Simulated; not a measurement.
**Charge state 0 of Ni_Mg in MgH2 (P4_2/mnm)**

How does the lattice of MgH2 (P4_2/mnm) respond to Ni_Mg at charge 0, and which states lie at the filling edge? The model is a cell of 72 host atoms with 1 Mg taken out and 1 Ni put in.

Method: plane-wave PAW DFT, PBEsol; relaxation and single points of a defect supercell.

### 1. Starting point

The cell holds 72 atoms: 23 Mg, 48 H and 1 Ni. Cell: a = 8.954 Å, b = 8.954 Å, c = 9.023 Å, α = 90.0°, β = 90.0°, γ = 90.0°. It derives from MgH2 (space group P4_2/mnm). Nearest the centre at fractional (0.500, 0.500, 0.667): Ni68 at 0.00 Å, H15 at 1.93 Å, H71 at 1.93 Å, H28 at 1.95 Å, H48 at 1.95 Å, H34 at 1.95 Å, H54 at 1.95 Å, Mg62 at 3.01 Å.

The host's dielectric constants go in as inputs: (4.16, 4.16, 4.21) for the electrons alone, (11.89, 11.89, 8.50) with the ions, from a response run on this crystal (DFPT, PBEsol) at that run's own cell.

The cell's shortest repeat is 9.0 Å.

### 2. Relaxation, PBEsol

Each atom starts 0.05 Å or so off its site in a random direction: a symmetric start keeps its symmetry, and would miss off-centre moves and Jahn–Teller distortions. Forces are taken at one point at (¼, ¼, ¼).

The input, q0.relax/input.yaml:

```yaml
crystal:
  lattice:
    - [8.95437031, 0.0, 0.0]
    - [0.0, 8.95437031, 0.0]
    - [0.0, 0.0, 9.0232221]
  atoms:
    - { symbol: Mg, position: [0.25, 0.25, 0.16666667] }
    - { symbol: Mg, position: [0.0, 0.0, 0.0] }
    - { symbol: H, position: [0.34777188, 0.34777188, 0.0] }
    - { symbol: H, position: [0.40222812, 0.09777188, 0.16666667] }
    - { symbol: H, position: [0.15222812, 0.15222812, 0.0] }
    - { symbol: H, position: [0.09777188, 0.40222812, 0.16666667] }
    - { symbol: Mg, position: [0.25, 0.25, 0.5] }
    - { symbol: Mg, position: [0.0, 0.0, 0.33333333] }
    - { symbol: H, position: [0.34777188, 0.34777188, 0.33333333] }
    - { symbol: H, position: [0.40222812, 0.09777188, 0.5] }
    - { symbol: H, position: [0.15222812, 0.15222812, 0.33333333] }
    - { symbol: H, position: [0.09777188, 0.40222812, 0.5] }
    - { symbol: Mg, position: [0.25, 0.25, 0.83333333] }
    - { symbol: Mg, position: [0.0, 0.0, 0.66666667] }
    - { symbol: H, position: [0.34777188, 0.34777188, 0.66666667] }
    - { symbol: H, position: [0.40222812, 0.09777188, 0.83333333] }
    - { symbol: H, position: [0.15222812, 0.15222812, 0.66666667] }
    - { symbol: H, position: [0.09777188, 0.40222812, 0.83333333] }
    - { symbol: Mg, position: [0.25, 0.75, 0.16666667] }
    - { symbol: Mg, position: [0.0, 0.5, 0.0] }
    - { symbol: H, position: [0.34777188, 0.84777188, 0.0] }
    - { symbol: H, position: [0.40222812, 0.59777188, 0.16666667] }
    - { symbol: H, position: [0.15222812, 0.65222812, 0.0] }
    - { symbol: H, position: [0.09777188, 0.90222812, 0.16666667] }
    - { symbol: Mg, position: [0.25, 0.75, 0.5] }
    - { symbol: Mg, position: [0.0, 0.5, 0.33333333] }
    - { symbol: H, position: [0.34777188, 0.84777188, 0.33333333] }
    - { symbol: H, position: [0.40222812, 0.59777188, 0.5] }
    - { symbol: H, position: [0.15222812, 0.65222812, 0.33333333] }
    - { symbol: H, position: [0.09777188, 0.90222812, 0.5] }
    - { symbol: Mg, position: [0.25, 0.75, 0.83333333] }
    - { symbol: Mg, position: [0.0, 0.5, 0.66666667] }
    - { symbol: H, position: [0.34777188, 0.84777188, 0.66666667] }
    - { symbol: H, position: [0.40222812, 0.59777188, 0.83333333] }
    - { symbol: H, position: [0.15222812, 0.65222812, 0.66666667] }
    - { symbol: H, position: [0.09777188, 0.90222812, 0.83333333] }
    - { symbol: Mg, position: [0.75, 0.25, 0.16666667] }
    - { symbol: Mg, position: [0.5, 0.0, 0.0] }
    - { symbol: H, position: [0.84777188, 0.34777188, 0.0] }
    - { symbol: H, position: [0.90222812, 0.09777188, 0.16666667] }
    - { symbol: H, position: [0.65222812, 0.15222812, 0.0] }
    - { symbol: H, position: [0.59777188, 0.40222812, 0.16666667] }
    - { symbol: Mg, position: [0.75, 0.25, 0.5] }
    - { symbol: Mg, position: [0.5, 0.0, 0.33333333] }
    - { symbol: H, position: [0.84777188, 0.34777188, 0.33333333] }
    - { symbol: H, position: [0.90222812, 0.09777188, 0.5] }
    - { symbol: H, position: [0.65222812, 0.15222812, 0.33333333] }
    - { symbol: H, position: [0.59777188, 0.40222812, 0.5] }
    - { symbol: Mg, position: [0.75, 0.25, 0.83333333] }
    - { symbol: Mg, position: [0.5, 0.0, 0.66666667] }
    - { symbol: H, position: [0.84777188, 0.34777188, 0.66666667] }
    - { symbol: H, position: [0.90222812, 0.09777188, 0.83333333] }
    - { symbol: H, position: [0.65222812, 0.15222812, 0.66666667] }
    - { symbol: H, position: [0.59777188, 0.40222812, 0.83333333] }
    - { symbol: Mg, position: [0.75, 0.75, 0.16666667] }
    - { symbol: Mg, position: [0.5, 0.5, 0.0] }
    - { symbol: H, position: [0.84777188, 0.84777188, 0.0] }
    - { symbol: H, position: [0.90222812, 0.59777188, 0.16666667] }
    - { symbol: H, position: [0.65222812, 0.65222812, 0.0] }
    - { symbol: H, position: [0.59777188, 0.90222812, 0.16666667] }
    - { symbol: Mg, position: [0.75, 0.75, 0.5] }
    - { symbol: Mg, position: [0.5, 0.5, 0.33333333] }
    - { symbol: H, position: [0.84777188, 0.84777188, 0.33333333] }
    - { symbol: H, position: [0.90222812, 0.59777188, 0.5] }
    - { symbol: H, position: [0.65222812, 0.65222812, 0.33333333] }
    - { symbol: H, position: [0.59777188, 0.90222812, 0.5] }
    - { symbol: Mg, position: [0.75, 0.75, 0.83333333] }
    - { symbol: Ni, position: [0.5, 0.5, 0.66666667] }
    - { symbol: H, position: [0.84777188, 0.84777188, 0.66666667] }
    - { symbol: H, position: [0.90222812, 0.59777188, 0.83333333] }
    - { symbol: H, position: [0.65222812, 0.65222812, 0.66666667] }
    - { symbol: H, position: [0.59777188, 0.90222812, 0.83333333] }
  host:
    repeats: [2, 2, 3]
    atoms:
      - { symbol: Mg, position: [0.5, 0.5, 0.5] }
      - { symbol: Mg, position: [0.0, 0.0, 0.0] }
      - { symbol: H, position: [0.69554375, 0.69554375, 0.0] }
      - { symbol: H, position: [0.80445625, 0.19554375, 0.5] }
      - { symbol: H, position: [0.30445625, 0.30445625, 0.0] }
      - { symbol: H, position: [0.19554375, 0.80445625, 0.5] }
basis:
  ecutwfc: 420
  xc_grid: 2
hamiltonian:
  xc: pbesol
kpoints:
  mp_grid: { grid: [1, 1, 1], shift: [0.25, 0.25, 0.25] }
scf:
  occupations: { method: fixed }
  max_iter: 80
output:
  forces: true
  charged_corrections:
    epsilon: [4.16, 4.16, 4.21]
    static_epsilon: [11.89, 11.89, 8.5]
    defect_position: [0.5, 0.5, 0.666667]
relax:
  f_tol: 0.02
  max_steps: 80
  random_displacement: { amplitude: 0.05, seed: 9595 }
checkpoint:
  write: "../q0.relax.run"
  compress: false
  write_wavefunctions: true
  write_every: 100000
```

Launch:

```sh
$ dft run input.yaml --threads 4 --pin off --max-ram 7536MiB --backend cpu --events-out ev --progress --plain --runs-dir out
```

Numbers of over 12 decimals in the logs are rounded to 6 here.

The log of the run:

```text
[... repeated set-up lines and file paths are left out, and long positions are rounded to six places ...]
Engine: dft, aarch64-unknown-linux-gnu
Pseudopotentials: kind: paw
Pseudopotential: Mg, paw, valence charge 10, recommended cutoff 420 eV (normal), Mg.paw
Pseudopotential: H, paw, valence charge 1, recommended cutoff 420 eV (normal), H.paw
Pseudopotential: Ni, paw, valence charge 18, recommended cutoff 420 eV (normal), Ni.paw
Functional definition: PBEsol
  exchange = pbesol_x
  correlation = pbesol_c
Crystal: 72 atoms, lattice volume = 723.489 Å³
Basis set: ecut = 420 eV, 14111 PW (Γ), exchange–correlation on 120×120×128 points (8 copies of the dense FFT grid, shifted against one another)
Bands: 220, of which v1, the nominal top of the filled ones, is band 148 counted from 1 (147 counted from 0)
Symmetry: 1 space group operations
k-points: 1
Non-local potential: Mg, projectors of the file, l = 0: 3, l = 1: 2, l = 2: 1
Non-local potential: H, projectors of the file, l = 0: 2, l = 1: 1
Non-local potential: Ni, projectors of the file, l = 0: 3, l = 1: 2, l = 2: 3, l = 3: 1
PAW form: soft (Blöchl's): semilocal exchange-correlation on the pseudo side does not see the compensation charge
PAW frozen core: Mg, regenerated for the run's functional, and the local potential with it (the file was generated under x = pbe(κ = 0.804, μ = 0.219515), c = pbe(β = 0.066725))
PAW frozen core: Ni, regenerated for the run's functional, and the local potential with it (the file was generated under x = pbe(κ = 0.804, μ = 0.219515), c = pbe(β = 0.066725))
PAW one-centre angular grid: Mg, 110 points (default); XC on 64 Gauss nodes
PAW one-centre angular grid: H, 110 points (default); XC on 64 Gauss nodes
PAW one-centre angular grid: Ni, 590 points (default); XC on 64 Gauss nodes
Initial density: superposition of atomic densities (neutral atoms: chi_scale 0, normalization atom), corrected by the library's trained network
Initial wavefunctions: pseudopotential atomic-orbital guess
Functional: x = pbesol(κ = 0.804, μ = 0.123457), c = pbesol(β = 0.046)
SCF iter   1: F=—  HF=-50542.855649 eV  |F-HF|=—  |Δ(HF+E_count)|=         —  Δρ=2.54e-2  dr2=1.85e0  ethr=1.77e-3  ⟨swp⟩=5.0  Hψ=621  notcnv=0  defer=70
preconditioner: auto → Resta (q_TF=auto, 2.351 Å⁻¹)  ε∞=2.9  [insulator: Δε(μ)=0.066 eV  Ē_g=10.280 eV  n_scr=170 (ndim 8)  ℏωp=14.1 eV  f_vac=0.000  ε∞_Penn≈2.9]
SCF iter   2: F=—  HF=-50543.528473 eV  |F-HF|=—  |Δ(HF+E_count)|=   6.73e-1  Δρ=3.80e-2  dr2=4.53e0  ethr=6.26e-4  ⟨swp⟩=3.0  Hψ=379  notcnv=0  defer=70  recentre
SCF iter   3: F=—  HF=-50542.773065 eV  |F-HF|=—  |Δ(HF+E_count)|=   7.55e-1  Δρ=3.03e-2  dr2=1.75e0  ethr=6.26e-4  ⟨swp⟩=3.0  Hψ=379  notcnv=0  defer=70
SCF iter   4: F=—  HF=-50542.628565 eV  |F-HF|=—  |Δ(HF+E_count)|=   1.44e-1  Δρ=2.61e-2  dr2=1.13e0  ethr=5.91e-4  ⟨swp⟩=2.0  Hψ=229  notcnv=0  defer=67
SCF iter   5: F=—  HF=-50542.829223 eV  |F-HF|=—  |Δ(HF+E_count)|=   2.01e-1  Δρ=2.39e-2  dr2=1.05e0  ethr=3.82e-4  ⟨swp⟩=2.0  Hψ=156  notcnv=0  defer=67
SCF iter   6: F=—  HF=-50542.873535 eV  |F-HF|=—  |Δ(HF+E_count)|=   4.43e-2  Δρ=2.39e-2  dr2=9.94e-1  ethr=3.54e-4  ⟨swp⟩=2.0  Hψ=155  notcnv=0  defer=67
SCF iter   7: F=—  HF=-50542.855988 eV  |F-HF|=—  |Δ(HF+E_count)|=   1.75e-2  Δρ=2.37e-2  dr2=9.35e-1  ethr=3.36e-4  ⟨swp⟩=2.0  Hψ=229  notcnv=0  defer=66
SCF iter   8: F=—  HF=-50542.691799 eV  |F-HF|=—  |Δ(HF+E_count)|=   1.64e-1  Δρ=1.99e-2  dr2=7.16e-1  ethr=3.16e-4  ⟨swp⟩=2.0  Hψ=155  notcnv=0  defer=67
SCF iter   9: F=—  HF=-50542.683068 eV  |F-HF|=—  |Δ(HF+E_count)|=   8.73e-3  Δρ=1.97e-2  dr2=7.08e-1  ethr=2.42e-4  ⟨swp⟩=1.0  Hψ=154  notcnv=0  defer=66
SCF iter  10: F=—  HF=-50542.676547 eV  |F-HF|=—  |Δ(HF+E_count)|=   6.52e-3  Δρ=1.97e-2  dr2=6.83e-1  ethr=2.39e-4  ⟨swp⟩=1.0  Hψ=154  notcnv=0  defer=66
SCF iter  11: F=—  HF=-50542.659554 eV  |F-HF|=—  |Δ(HF+E_count)|=   1.70e-2  Δρ=1.93e-2  dr2=6.58e-1  ethr=2.31e-4  ⟨swp⟩=1.0  Hψ=154  notcnv=0  defer=66
SCF iter  12: F=—  HF=-50542.641257 eV  |F-HF|=—  |Δ(HF+E_count)|=   1.83e-2  Δρ=1.89e-2  dr2=6.40e-1  ethr=2.22e-4  ⟨swp⟩=1.0  Hψ=154  notcnv=0  defer=66
SCF iter  13: F=—  HF=-50542.658889 eV  |F-HF|=—  |Δ(HF+E_count)|=   1.76e-2  Δρ=2.10e-2  dr2=7.98e-1  ethr=2.16e-4  ⟨swp⟩=2.0  Hψ=155  notcnv=0  defer=66
SCF iter  14: F=—  HF=-50542.677887 eV  |F-HF|=—  |Δ(HF+E_count)|=   1.90e-2  Δρ=2.62e-2  dr2=1.19e0  ethr=2.16e-4  ⟨swp⟩=2.0  Hψ=229  notcnv=0  defer=67
SCF iter  15: F=—  HF=-50542.607573 eV  |F-HF|=—  |Δ(HF+E_count)|=   7.03e-2  Δρ=2.51e-2  dr2=1.08e0  ethr=2.16e-4  ⟨swp⟩=2.0  Hψ=155  notcnv=0  defer=66
SCF iter  16: F=—  HF=-50542.615462 eV  |F-HF|=—  |Δ(HF+E_count)|=   7.89e-3  Δρ=1.89e-2  dr2=6.11e-1  ethr=2.16e-4  ⟨swp⟩=1.0  Hψ=154  notcnv=0  defer=66
SCF iter  17: F=—  HF=-50542.603619 eV  |F-HF|=—  |Δ(HF+E_count)|=   1.18e-2  Δρ=1.81e-2  dr2=5.64e-1  ethr=2.06e-4  ⟨swp⟩=1.0  Hψ=154  notcnv=0  defer=66
SCF iter  18: F=—  HF=-50542.596747 eV  |F-HF|=—  |Δ(HF+E_count)|=   6.87e-3  Δρ=1.77e-2  dr2=5.43e-1  ethr=1.91e-4  ⟨swp⟩=1.0  Hψ=154  notcnv=0  defer=66
SCF iter  19: F=—  HF=-50542.590689 eV  |F-HF|=—  |Δ(HF+E_count)|=   6.06e-3  Δρ=2.05e-2  dr2=7.01e-1  ethr=1.84e-4  ⟨swp⟩=1.0  Hψ=154  notcnv=0  defer=66
SCF iter  20: F=—  HF=-50542.598471 eV  |F-HF|=—  |Δ(HF+E_count)|=   7.78e-3  Δρ=1.77e-2  dr2=5.47e-1  ethr=1.84e-4  ⟨swp⟩=1.0  Hψ=154  notcnv=0  defer=66
SCF iter  21: F=—  HF=-50542.594773 eV  |F-HF|=—  |Δ(HF+E_count)|=   3.70e-3  Δρ=1.77e-2  dr2=5.43e-1  ethr=1.84e-4  ⟨swp⟩=1.0  Hψ=154  notcnv=0  defer=66
SCF iter  22: F=—  HF=-50542.591276 eV  |F-HF|=—  |Δ(HF+E_count)|=   3.50e-3  Δρ=1.77e-2  dr2=5.35e-1  ethr=1.83e-4  ⟨swp⟩=1.0  Hψ=154  notcnv=0  defer=66
SCF iter  23: F=—  HF=-50542.592252 eV  |F-HF|=—  |Δ(HF+E_count)|=   9.76e-4  Δρ=1.89e-2  dr2=5.94e-1  ethr=1.81e-4  ⟨swp⟩=1.0  Hψ=154  notcnv=0  defer=66
SCF iter  24: F=—  HF=-50542.589759 eV  |F-HF|=—  |Δ(HF+E_count)|=   2.49e-3  Δρ=1.44e-2  dr2=3.58e-1  ethr=1.81e-4  ⟨swp⟩=1.0  Hψ=154  notcnv=0  defer=66
SCF iter  25: F=—  HF=-50542.594780 eV  |F-HF|=—  |Δ(HF+E_count)|=   5.02e-3  Δρ=2.54e-2  dr2=1.11e0  ethr=1.21e-4  ⟨swp⟩=1.0  Hψ=154  notcnv=0  defer=66  recentre
SCF iter  26: F=—  HF=-50542.590456 eV  |F-HF|=—  |Δ(HF+E_count)|=   4.32e-3  Δρ=2.26e-2  dr2=8.85e-1  ethr=1.21e-4  ⟨swp⟩=1.0  Hψ=154  notcnv=0  defer=66
SCF iter  27: F=—  HF=-50542.589535 eV  |F-HF|=—  |Δ(HF+E_count)|=   9.21e-4  Δρ=1.56e-2  dr2=4.14e-1  ethr=1.21e-4  ⟨swp⟩=1.0  Hψ=228  notcnv=0  defer=66
SCF iter  28: F=—  HF=-50542.589299 eV  |F-HF|=—  |Δ(HF+E_count)|=   2.36e-4  Δρ=8.29e-3  dr2=1.19e-1  ethr=1.21e-4  ⟨swp⟩=1.0  Hψ=154  notcnv=0  defer=66
[...]
SCF iter  52: F=—  HF=-50542.589219 eV  |F-HF|=—  |Δ(HF+E_count)|=   1.52e-6  Δρ=6.23e-4  dr2=6.84e-4  ethr=5.57e-7  ⟨swp⟩=1.0  Hψ=154  notcnv=0  defer=66
SCF iter  53: F=—  HF=-50542.589216 eV  |F-HF|=—  |Δ(HF+E_count)|=   2.42e-6  Δρ=1.53e-4  dr2=4.31e-5  ethr=2.31e-7  ⟨swp⟩=1.0  Hψ=154  notcnv=0  defer=66
SCF iter  54: F=-50542.589210 eV  HF=-50542.589216 eV  |F-HF|=5.20e-6  |Δ(HF+E_count)|=   7.60e-7  Δρ=5.77e-5  dr2=5.88e-6  ethr=3.38e-9  ⟨swp⟩=2.0  Hψ=488  notcnv=0
SCF 1 converged in 54 iterations: F = -50542.589210 eV  dr2 = 5.88e-6
  greatest PAW one-centre occupation: 1.001 electrons in one spin orbital (limit 2), on the Ni atom at site 67 (counted from 0), in its partial waves of l = 1
relax step   1: F+E_penalty+E_count = -50542.58921030 eV  Δ(F+E_penalty+E_count) = +0.000e0 eV  max|allowed force component| = 1.000e0 eV/Å  Δτ_max = 0.0000 Å  (54 SCF iters, dr2 threshold 1.00e-5 eV, accepted)
[... the SCF cycles and remarks between the steps are left out from here to the last step ...]
relax step   2: F+E_penalty+E_count = -50543.88606345 eV  Δ(F+E_penalty+E_count) = -1.297e0 eV  max|allowed force component| = 5.807e-1 eV/Å  Δτ_max = 0.1949 Å  (30 SCF iters, dr2 threshold 6.25e-5 eV, accepted)
relax step   3: F+E_penalty+E_count = -50544.17732891 eV  Δ(F+E_penalty+E_count) = -2.913e-1 eV  max|allowed force component| = 2.656e-1 eV/Å  Δτ_max = 0.1990 Å  (20 SCF iters, dr2 threshold 2.11e-5 eV, accepted)
relax step   4: F+E_penalty+E_count = -50544.23152228 eV  Δ(F+E_penalty+E_count) = -5.419e-2 eV  max|allowed force component| = 8.264e-2 eV/Å  Δτ_max = 0.0520 Å  (22 SCF iters, dr2 threshold 1.48e-5 eV, accepted)
relax step   5: F+E_penalty+E_count = -50544.24068371 eV  Δ(F+E_penalty+E_count) = -9.161e-3 eV  max|allowed force component| = 7.233e-2 eV/Å  Δτ_max = 0.0249 Å  (21 SCF iters, dr2 threshold 6.61e-7 eV, accepted)
relax step   6: F+E_penalty+E_count = -50544.25598453 eV  Δ(F+E_penalty+E_count) = -1.530e-2 eV  max|allowed force component| = 1.749e-1 eV/Å  Δτ_max = 0.0784 Å  (18 SCF iters, dr2 threshold 5.07e-7 eV, accepted)
relax step   7: F+E_penalty+E_count = -50544.27486690 eV  Δ(F+E_penalty+E_count) = -1.888e-2 eV  max|allowed force component| = 2.308e-1 eV/Å  Δτ_max = 0.0486 Å  (10 SCF iters, dr2 threshold 2.34e-5 eV, accepted)
relax step   8: F+E_penalty+E_count = -50544.12886170 eV  Δ(F+E_penalty+E_count) = +1.460e-1 eV  max|allowed force component| = 7.401e-1 eV/Å  Δτ_max = 0.1953 Å  (7 SCF iters, dr2 threshold 5.33e-5 eV, rejected (line search))
relax step   9: F+E_penalty+E_count = -50544.32901482 eV  Δ(F+E_penalty+E_count) = -5.415e-2 eV  max|allowed force component| = 9.695e-2 eV/Å  Δτ_max = 0.0977 Å  (10 SCF iters, accepted)
relax step  10: F+E_penalty+E_count = -50544.33899699 eV  Δ(F+E_penalty+E_count) = -9.982e-3 eV  max|allowed force component| = 3.755e-2 eV/Å  Δτ_max = 0.0422 Å  (8 SCF iters, dr2 threshold 1.66e-6 eV, accepted)
SCF iter   1: F=—  HF=-50544.342168 eV  |F-HF|=—  |Δ(HF+E_count)|=         —  Δρ=1.10e-3  dr2=4.41e-3  ethr=1.61e-5  ⟨swp⟩=5.0  Hψ=335  notcnv=0  defer=70
SCF iter   2: F=—  HF=-50544.341889 eV  |F-HF|=—  |Δ(HF+E_count)|=   2.79e-4  Δρ=1.11e-3  dr2=3.85e-3  ethr=1.49e-6  ⟨swp⟩=3.0  Hψ=353  notcnv=0  defer=70
SCF iter   3: F=—  HF=-50544.341729 eV  |F-HF|=—  |Δ(HF+E_count)|=   1.60e-4  Δρ=8.23e-4  dr2=3.40e-3  ethr=1.30e-6  ⟨swp⟩=2.0  Hψ=304  notcnv=0  defer=70
SCF iter   4: F=—  HF=-50544.341478 eV  |F-HF|=—  |Δ(HF+E_count)|=   2.51e-4  Δρ=6.84e-4  dr2=1.20e-3  ethr=1.15e-6  ⟨swp⟩=2.0  Hψ=304  notcnv=0  defer=70
SCF iter   5: F=—  HF=-50544.341316 eV  |F-HF|=—  |Δ(HF+E_count)|=   1.61e-4  Δρ=1.68e-4  dr2=8.79e-5  ethr=4.05e-7  ⟨swp⟩=2.0  Hψ=188  notcnv=0  defer=66
SCF iter   6: F=—  HF=-50544.341623 eV  |F-HF|=—  |Δ(HF+E_count)|=   3.07e-4  Δρ=1.63e-5  dr2=1.24e-6  ethr=2.97e-8  ⟨swp⟩=2.0  Hψ=187  notcnv=0  defer=66
SCF iter   7: F=-50544.341623 eV  HF=-50544.341623 eV  |F-HF|=8.57e-9  |Δ(HF+E_count)|=   1.25e-7  Δρ=3.78e-6  dr2=8.21e-8  ethr=3.38e-11  ⟨swp⟩=3.0  Hψ=725  notcnv=0
SCF 11 converged in 7 iterations: F = -50544.341623 eV  dr2 = 8.21e-8
relax step  11: F+E_penalty+E_count = -50544.34162337 eV  Δ(F+E_penalty+E_count) = -2.626e-3 eV  max|allowed force component| = 1.012e-2 eV/Å  Δτ_max = 0.0142 Å  (7 SCF iters, accepted)
NSCF: frozen V_eff on 1 k-points
the band table was solved once a step of the walk had ended and its energy, with any forces and stress, was formed, with the checks that follow a solve (1064 applications of the Hamiltonian). They found nothing against the state; [...]
SCF converged after 7 iterations
Free energy (F): -50544.341623 eV
Harris-Foulkes:  -50544.341623 eV  (|F-HF|=8.57e-9)
Internal energy: -50544.341623 eV  (E = F + TS)
E sigma→0 (E₀):  -50544.341623 eV
Fermi energy:    4.328109 eV
--- Per-component energies (eV) ---
  E_band       = -9108.788662
  E_kinetic    = 2683.282721
  E_local      = -45215.802102  (includes V_loc(G=0)·N_el)
  E_nonlocal   = 2906.176487
  E_hartree    = 16601.721276
  E_xc         = -1173.542664
  E_vxc        = -1524.821248  (∫ρ·V_xc dr)
  E_paw        = -8081.948543  (= ΣΔE_a)
  E_vpaw       = -1160.993679  (= ΣTr[D̂ρ^β])
  E_aug_tail   = -0.059322  (compensation charges beyond the density's cutoff)
  E_ewald      = -18265.720597
  E_core_change = 1.551121  (= ΣΔE_core)
  E_smearing   = -0.000000  (= −TS)
  E_closure    = -0.000000  (closes the sum)
  Σ components = -50544.341623   (vs F -50544.341623, Δ=0.00e0)
--- Forces (eV/Å), atoms counted from 1 ---
  atom   1  Mg    -0.00201514     0.00035120     0.00155619
  atom   2  Mg     0.00242949    -0.00146869     0.00188162
  [... 12 atoms left out ...]
  atom  15  H     -0.00182222    -0.00382122     0.00218431
  [... 12 atoms left out ...]
  atom  28  H      0.01012541    -0.00462373     0.00909900
  [... 5 atoms left out ...]
  atom  34  H     -0.00172315    -0.00286728    -0.00081360
  [... 13 atoms left out ...]
  atom  48  H     -0.00177263     0.00100152    -0.00057642
  [... 4 atoms left out ...]
  atom  53  H     -0.00086253    -0.00036980     0.00106935
  atom  54  H     -0.00766674     0.00492216    -0.00875149
  [... 1 atom left out ...]
  atom  56  Mg     0.00258408    -0.00063672     0.00195553
  [... 5 atoms left out ...]
  atom  62  Mg     0.00104577    -0.00259209    -0.00101067
  [... 5 atoms left out ...]
  atom  68  Ni    -0.00236507    -0.00072449    -0.00227206
  [... 2 atoms left out ...]
  atom  71  H      0.00117649     0.00408516    -0.00034685
  [... 1 atom left out ...]
  max |Σ_I F_I| component: 4.53e-5 eV/Å
--- Band table (eV) ---
  k-point 0: bands = ["-98.7711", "-71.4080", "-71.4077", "-71.4074", [... 212 left out ...] "13.0159", "13.0389", "13.0617", "13.0834"]
--- Relaxed structure (11 steps of the walk, 10 accepted, 0 SCFs on fresh bases) ---
  F+E_penalty+E_count = -50544.34162337 eV   max|allowed force component| = 1.012e-2 eV/Å
  atoms:
    - { symbol: Mg, position: [0.249973, 0.249886, 0.166385] }
    - { symbol: Mg, position: [0.003514, -0.003104, -0.000504] }
    [... 12 atoms left out ...]
    - { symbol: H, position: [0.375866, 0.377992, 0.666491] }
    [... 12 atoms left out ...]
    - { symbol: H, position: [0.414942, 0.587026, 0.542125] }
    [... 5 atoms left out ...]
    - { symbol: H, position: [0.400824, 0.600920, 0.824862] }
    [... 13 atoms left out ...]
    - { symbol: H, position: [0.600401, 0.400368, 0.508511] }
    [... 4 atoms left out ...]
    - { symbol: H, position: [0.660725, 0.142020, 0.665511] }
    - { symbol: H, position: [0.585718, 0.413697, 0.791320] }
    [... 1 atom left out ...]
    - { symbol: Mg, position: [0.489362, 0.511248, -0.007541] }
    [... 5 atoms left out ...]
    - { symbol: Mg, position: [0.511213, 0.489606, 0.340910] }
    [... 5 atoms left out ...]
    - { symbol: Ni, position: [0.500486, 0.500397, 0.666669] }
    [... 2 atoms left out ...]
    - { symbol: H, position: [0.625148, 0.622793, 0.666822] }
    [... 1 atom left out ...]
```

It took 3.2 min on 4 threads of Arm Neoverse N1, shared host; peak memory 1.2 GiB.

(Part 1 of 2 ends here.)

[Logs are printed without paths, hosts, clocks, repeated set-up lines and the standing remarks that a program may print on its own settings, such as how far it seeks lower states.]

[Hosts, paths, dates, database ids (printed as entryN), source tags and the programs' standing remarks are cut or masked in the printed files.]

[A defect's name tells the site on which it was built; relaxed atoms can leave that site.]

[For some hosts the program warned that the k-mesh of the response run may be too coarse for force constants and the static dielectric constant; such warnings are not shown here.]
